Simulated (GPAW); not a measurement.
## BeSe: convergence and level of theory in optics

Settings are changed, step by step, from a base run on BeSe. The cell comes from an older database entry, whose edges can differ from later determinations, mostly by under a per cent.

Calculated with GPAW 26.7.0; DFT, PBE, plane-wave PAW (GPAW data sets), scalar-relativistic, RPA, optical limit.

Most raw output is cut from this account.

The database entry behind the starting cell differs from later determinations by our own check (about 1.3 % short), so it need not match the best structure at ambient conditions.

## Step 1: The starting structure

It takes space group F-43m (No. 216, cubic). Conventional cell: a = 5.070 Å, b = 5.070 Å, c = 5.070 Å, α = 90.00°, β = 90.00°, γ = 90.00°. Nearest to Se lie 4 Be at 2.20 Å. Nearest to Be lie 4 Se at 2.20 Å. Farther neighbours and most contacts between anions are not listed.

## Step 2: Ground state

The self-consistent density comes first; it also tells whether there is a gap, which decides the occupations and the need for a Drude term.

This step: DFT, PBE, plane-wave PAW (GPAW data sets), scalar-relativistic, ground state (GPAW 26.7.0).

Contents of gs.py:

```python
from ase import Atoms
from ase.dft.bandgap import bandgap
from gpaw import GPAW, PW, FermiDirac

atoms = Atoms(['Se', 'Be'],
              cell=[[0.00000000, 2.53500000, 2.53500000],
                    [2.53500000, 0.00000000, 2.53500000],
                    [2.53500000, 2.53500000, 0.00000000]],
              scaled_positions=[[0.75000000, 0.75000000, 0.75000000],
                                [0.00000000, 0.00000000, 0.00000000]],
              pbc=[True, True, True])
atoms.calc = GPAW(mode=PW(400), xc='PBE', kpts={'size': (8, 8, 8), 'gamma': True},
                  occupations=FermiDirac(0.05), maxiter=150, txt='gs.txt')
print('energy (eV)', atoms.get_potential_energy())
print('Fermi level (eV)', atoms.calc.get_fermi_level())
print('valence electrons', atoms.calc.get_number_of_electrons())
print('gap (eV)', bandgap(atoms.calc, output=None)[0])
print('direct gap (eV)', bandgap(atoms.calc, direct=True, output=None)[0])
atoms.calc.write('gs.gpw')
```

Launch:

```console
$ OMP_NUM_THREADS=1 python gs.py
```

Wall time 9 s (1 thread of Intel Xeon Platinum 8488C (Sapphire Rapids), shared host); peak memory 0.12 GiB.

This step gave:

* energy: -8.736 eV
* Fermi energy: 6.702 eV
* gap on the k-mesh: 2.528 eV
* direct gap on the mesh: 4.705 eV
* electrons: 8

There is a gap, 2.53 eV on this mesh (points off the mesh can give less), so no carriers' term is needed.

## Step 3: Bands for the response

The response needs many more empty bands than the density does.

This step: DFT, PBE, plane-wave PAW (GPAW data sets), scalar-relativistic, bands at fixed density (GPAW 26.7.0).

Contents of nscf.py:

```python
from ase.dft.bandgap import bandgap
from gpaw import GPAW, FermiDirac

calc = GPAW('gs.gpw').fixed_density(kpts={'size': (16, 16, 16), 'gamma': True}, nbands=28, convergence={'bands': 22},
                                    occupations=FermiDirac(0.001), txt='nscf.txt')
print('gap (eV)', bandgap(calc, output=None)[0])
print('direct gap (eV)', bandgap(calc, direct=True, output=None)[0])
print('top band over the Fermi level (eV)', min(calc.get_eigenvalues(kpt=k)[21] for k in range(len(calc.get_ibz_k_points()))) - calc.get_fermi_level())
calc.write('full.gpw', mode='all')
```

Launch:

```console
$ OMP_NUM_THREADS=1 python nscf.py
```

Run time: 64 s. Hardware: 1 thread; peak memory 0.18 GiB.

## Step 4: Dielectric function, RPA

Transitions between filled and empty bands, summed over the zone, give the optical response, so mesh, band count and broadening shape it.

The induced potential is part of this response.

This step: DFT, PBE, plane-wave PAW (GPAW data sets), scalar-relativistic, RPA, optical limit (GPAW 26.7.0).

Contents of df.py:

```python
from gpaw.response.df import DielectricFunction

df = DielectricFunction('full.gpw', frequencies={'type': 'nonlinear', 'domega0': 0.03, 'omega2': 8},
                        ecut=50,
                        eta=0.05,
                        nbands=22,
                        txt='df.txt')
for direction in ['x']:
    df.get_dielectric_function(xc='RPA', direction=direction, filename=f'df_{direction}.csv')
```

Launch:

```console
$ OMP_NUM_THREADS=1 python df.py
```

It took 12 s on 1 thread; peak memory 0.19 GiB.

This step gave:

```
electronic dielectric constant ε∞, mean over x, y and z (by symmetry where fewer were run) : 5.662
```

The Im ε, E ∥ x has structure finer than the step of the table below, so its rows give means over 0.5 eV, whole bins alone (the curve runs from 0 to 19.9 eV). Peaks (eV: height): 6.33: 21.4, 6.71: 18.4, 7.85: 10.8.

Sum at mesh points, not converged in k; values under the direct gap are tails of Lorentzian lines. The Im ε, E ∥ x by photon energy; means over each step:

photon energy (eV), Im ε, E ∥ x and a bar:
```
      0.5        0.0 
      1.0        0.0 
      1.5        0.0 
      2.0        0.0 
      2.5        0.0 
      3.0        0.1 
      3.5        0.1 
      4.0        0.1 
      4.5        0.4 #
      5.0        3.1 #####
      5.5        8.4 ###############
      6.0       14.2 #########################
      6.5       17.2 ##############################
      7.0       10.3 ##################
      7.5        9.2 ################
      8.0        7.7 ##############
      8.5        6.3 ###########
      9.0        3.7 ######
      9.5        3.9 #######
     10.0        3.4 ######
     10.5        1.7 ###
     11.0        2.2 ####
     11.5        2.1 ####
     12.0        1.6 ###
     12.5        1.4 ##
     13.0        1.4 ##
     13.5        1.2 ##
     14.0        1.0 ##
     14.5        0.9 ##
     15.0        0.8 #
     15.5        0.6 #
     16.0        0.7 #
     16.5        0.6 #
     17.0        0.5 #
     17.5        0.5 #
     18.0        0.5 #
     18.5        0.4 #
     19.0        0.4 #
     19.5        0.5 #
```

## Step 5: Long-range kernel, α = 0.35 with scissors of 1 eV

The long-range kernel −α/q² adds an attraction of electron and hole with one typed parameter; it suits continuum excitons, not bound series.

This step: DFT, PBE, plane-wave PAW (GPAW data sets), scalar-relativistic, linear-response TDDFT with the long-range kernel, α = 0.35, optical limit (GPAW 26.7.0).

df.py: that of step 4 with these lines changed.

```diff
@@ -6,4 +6,5 @@
                         nbands=22,
+                        eshift=1,
                         txt='df.txt')
 for direction in ['x']:
-    df.get_dielectric_function(xc='RPA', direction=direction, filename=f'df_{direction}.csv')
+    df.get_dielectric_function(xc='LR0.35', direction=direction, filename=f'df_{direction}.csv')
```

Launch:

```console
$ OMP_NUM_THREADS=1 python df.py
```

Wall time 12 s (1 thread); peak memory 0.19 GiB.

Numbers from this step:

| Property | Result |
| --- | --- |
| electronic dielectric constant ε∞, mean over x, y and z (by symmetry where fewer were run) | 5.659 |

The Im ε has structure finer than the step of the table below, so its rows give means over 0.5 eV, whole bins alone (the curve runs from 0 to 19.9 eV). Peaks (eV: height): base run 6.33: 21.4, 6.71: 18.4, 7.85: 10.8; long-range kernel, α = 0.35 with scissors of 1 eV 7.10: 22.7.

The runs together. Im ε against photon energy; means over each step:

| photon energy (eV) | base run | long-range kernel, α = 0.35 with scissors of 1 eV |
| --- | --- | --- |
| 0.5 | 0.00499 | 0.00417 |
| 1.0 | 0.0104 | 0.00860 |
| 1.5 | 0.0166 | 0.0136 |
| 2.0 | 0.0244 | 0.0195 |
| 2.5 | 0.0350 | 0.0271 |
| 3.0 | 0.0505 | 0.0373 |
| 3.5 | 0.0763 | 0.0519 |
| 4.0 | 0.129 | 0.0750 |
| 4.5 | 0.387 | 0.116 |
| 5.0 | 3.14 | 0.208 |
| 5.5 | 8.41 | 0.747 |
| 6.0 | 14.2 | 7.05 |
| 6.5 | 17.2 | 18.2 |
| 7.0 | 10.3 | 20.9 |
| 7.5 | 9.23 | 15.1 |
| 8.0 | 7.75 | 7.74 |
| 8.5 | 6.31 | 7.95 |
| 9.0 | 3.70 | 5.85 |
| 9.5 | 3.89 | 4.96 |
| 10.0 | 3.39 | 2.99 |
| 10.5 | 1.74 | 3.29 |
| 11.0 | 2.23 | 2.77 |
| 11.5 | 2.10 | 1.50 |
| 12.0 | 1.64 | 1.98 |
| 12.5 | 1.37 | 1.85 |
| 13.0 | 1.43 | 1.45 |
| 13.5 | 1.17 | 1.23 |
| 14.0 | 1.03 | 1.30 |
| 14.5 | 0.904 | 1.06 |
| 15.0 | 0.811 | 0.943 |
| 15.5 | 0.623 | 0.833 |
| 16.0 | 0.734 | 0.746 |
| 16.5 | 0.559 | 0.585 |
| 17.0 | 0.502 | 0.688 |
| 17.5 | 0.542 | 0.526 |
| 18.0 | 0.472 | 0.478 |
| 18.5 | 0.448 | 0.517 |
| 19.0 | 0.405 | 0.450 |
| 19.5 | 0.465 | 0.431 |

ε∞ stays at 5.66, at about the same cost with the bands' step included (this step alone took 12 s, against 12 s). Kernel and scissors change together here, so their effects are mixed.

## Step 6: Another setting tried

In this try the input is made faulty on purpose, to show what that does.

This step: DFT, PBE, plane-wave PAW (GPAW data sets), scalar-relativistic, RPA, optical limit (GPAW 26.7.0).

Contents of df.py:

```python
from gpaw.response.df import DielectricFunction

df = DielectricFunction('full.gpw', frequencies={'type': 'nonlinear', 'domega0': 0.03, 'omega2': 8},
                        ecut=50,
                        eta=0.05,
                        nbands=82,
                        txt='df.txt')
for direction in ['x']:
    df.get_dielectric_function(xc='RPA', direction=direction, filename=f'df_{direction}.csv')
```

Launch:

```console
$ OMP_NUM_THREADS=1 python df.py
```

It took 3.9 s on 1 thread; peak memory 0.12 GiB.

The run ended with an error.

The fault put into the input: more bands than the ground-state file holds.

The cure is to go back to the base run's input.

## Step 7: Scissors of 2 eV

A scissors shift moves all empty bands up rigidly, as a cheap stand-in for the quasiparticle correction.

df.py: that of step 6 with these lines changed.

```diff
@@ -5,3 +5,4 @@
                         eta=0.05,
-                        nbands=82,
+                        nbands=22,
+                        eshift=2,
                         txt='df.txt')
```

Launch:

```console
$ OMP_NUM_THREADS=1 python df.py
```

Wall time 16 s (1 thread); peak memory 0.19 GiB.

This step gave:

| Item | Value |
| --- | --- |
| electronic dielectric constant ε∞, mean over x, y and z (by symmetry where fewer were run) | 4.685 |

The Im ε has structure finer than the step of the table below, so its rows give means over 1 eV, whole bins alone (the curve runs from 0 to 19.9 eV). Peaks (eV: height): base run 6.3: 21.4, 6.7: 18.4, 7.8: 10.8; scissors of 2 eV 8.3: 21.1, 8.7: 18.3, 9.9: 11.1.

The runs together. Table of Im ε by photon energy; means over each step:

| photon energy (eV) | base run | scissors of 2 eV |
| --- | --- | --- |
| 1 | 0.0105 | 0.00461 |
| 2 | 0.0248 | 0.0100 |
| 3 | 0.0518 | 0.0176 |
| 4 | 0.141 | 0.0301 |
| 5 | 3.32 | 0.0560 |
| 6 | 14.2 | 0.145 |
| 7 | 11.4 | 3.34 |
| 8 | 8.00 | 14.3 |
| 9 | 4.28 | 11.5 |
| 10 | 3.17 | 8.08 |
| 11 | 2.03 | 4.36 |
| 12 | 1.72 | 3.23 |
| 13 | 1.36 | 2.08 |
| 14 | 1.01 | 1.75 |
| 15 | 0.772 | 1.39 |
| 16 | 0.674 | 1.04 |
| 17 | 0.524 | 0.795 |
| 18 | 0.485 | 0.693 |
| 19 | 0.432 | 0.539 |

ε∞ goes from 5.66 to 4.69, at about the same cost with the bands' step included (this step alone took 16 s, against 12 s).

## Step 8: Fewer bands

Transitions reach only as high as the empty bands summed, and the bands left out also lower the static response.

df.py: that of step 7 with these lines changed.

```diff
@@ -5,4 +5,3 @@
                         eta=0.05,
-                        nbands=22,
-                        eshift=2,
+                        nbands=10,
                         txt='df.txt')
```

Launch:

```console
$ OMP_NUM_THREADS=1 python df.py
```

The job ended after 14 s (1 thread; peak memory 0.19 GiB).

Read-outs, printed or worked out from the files:

* electronic dielectric constant ε∞, mean over x, y and z (by symmetry where fewer were run): 5.620

The runs together. Im ε against photon energy; read off at these points:

| photon energy (eV) | base run | fewer bands |
| --- | --- | --- |
| 0.0 | 0 | 0 |
| 1.0 | 0.0103 | 0.0102 |
| 2.0 | 0.0243 | 0.0240 |
| 3.0 | 0.0501 | 0.0495 |
| 4.0 | 0.125 | 0.124 |
| 5.0 | 3.05 | 3.01 |
| 6.0 | 13.5 | 13.2 |
| 6.3 | 19.1 | 18.6 |
| 6.7 | 18.0 | 17.8 |
| 7.0 | 8.24 | 8.10 |
| 7.8 | 10.1 | 10.0 |
| 8.0 | 6.93 | 7.06 |
| 8.5 | 7.49 | 7.58 |
| 9.0 | 3.79 | 3.91 |
| 10.0 | 3.97 | 4.23 |
| 11.0 | 2.30 | 2.44 |
| 12.0 | 1.35 | 1.55 |
| 13.0 | 1.52 | - |
| 14.0 | 1.11 | - |
| 15.0 | 0.890 | - |
| 16.0 | 0.749 | - |
| 17.0 | 0.508 | - |
| 18.0 | 0.430 | - |
| 19.0 | 0.367 | - |

ε∞ goes from 5.66 to 5.62, at about the same cost with the bands' step included (this step alone took 14 s, against 12 s).

## Step 9: Cost and result

Missteps, static runs and runs along another axis are left out of this table.

Times include the step that made the bands; memory is that of the last step alone.

Times are for 1 thread of Intel Xeon Platinum 8488C (Sapphire Rapids), shared host. Results by setting:

| no. | run | electronic dielectric constant ε∞, mean over x, y and z (by symmetry where fewer were run) | time | memory (GiB) |
| --- | --- | --- | --- | --- |
| 1 | dielectric function, RPA | 5.662 | 77 s | 0.19 |
| 2 | long-range kernel, α = 0.35 with scissors of 1 eV | 5.659 | 76 s | 0.19 |
| 3 | scissors of 2 eV | 4.685 | 80 s | 0.19 |
| 4 | fewer bands | 5.620 | 78 s | 0.19 |

## Step 10: Outcome

| Property | Result |
| --- | --- |
| electronic dielectric constant ε∞, mean over x, y and z (by symmetry where fewer were run) (RPA) | 5.66 |

In words: ε∞, missteps apart, moves most in “scissors of 2 eV” (-17 %). It changes by under 1 % in “fewer bands” and “long-range kernel, α = 0.35 with scissors of 1 eV”. On the mesh the gap is 2.53 eV and the least direct gap 4.70 eV, so on this mesh the band edges lie at different points. Across the runs of step 9 the electronic dielectric constant ε∞, mean over x, y and z (by symmetry where fewer were run) runs from 4.69 (scissors of 2 eV) to 5.66 (dielectric function, RPA). In the base spectrum excitons and phonon-assisted transitions are missing; PBE gaps are as a rule too small, which pulls the onset down and ε∞ up. Long-range and bootstrap kernels model the attraction of electron and hole only roughly. In the base run the sum runs over mesh points 0.13 Å⁻¹ apart with no interpolation, so peaks are partly noise of the mesh and static values carry its error. Besides steps told in other documents, this task had 1 run with a known fault of program or setting; those not told in a step above aren't shown.

[Machine, clock and banner lines and Python warnings are left out of the logs.]

[Logs are printed without paths, hosts, clocks, repeated set-up lines and the standing remarks that a program may print on its own settings, such as how far it seeks lower states.]

[Hosts, paths, dates, database ids (printed as entryN), source tags and the programs' standing remarks are cut or masked in the printed files.]
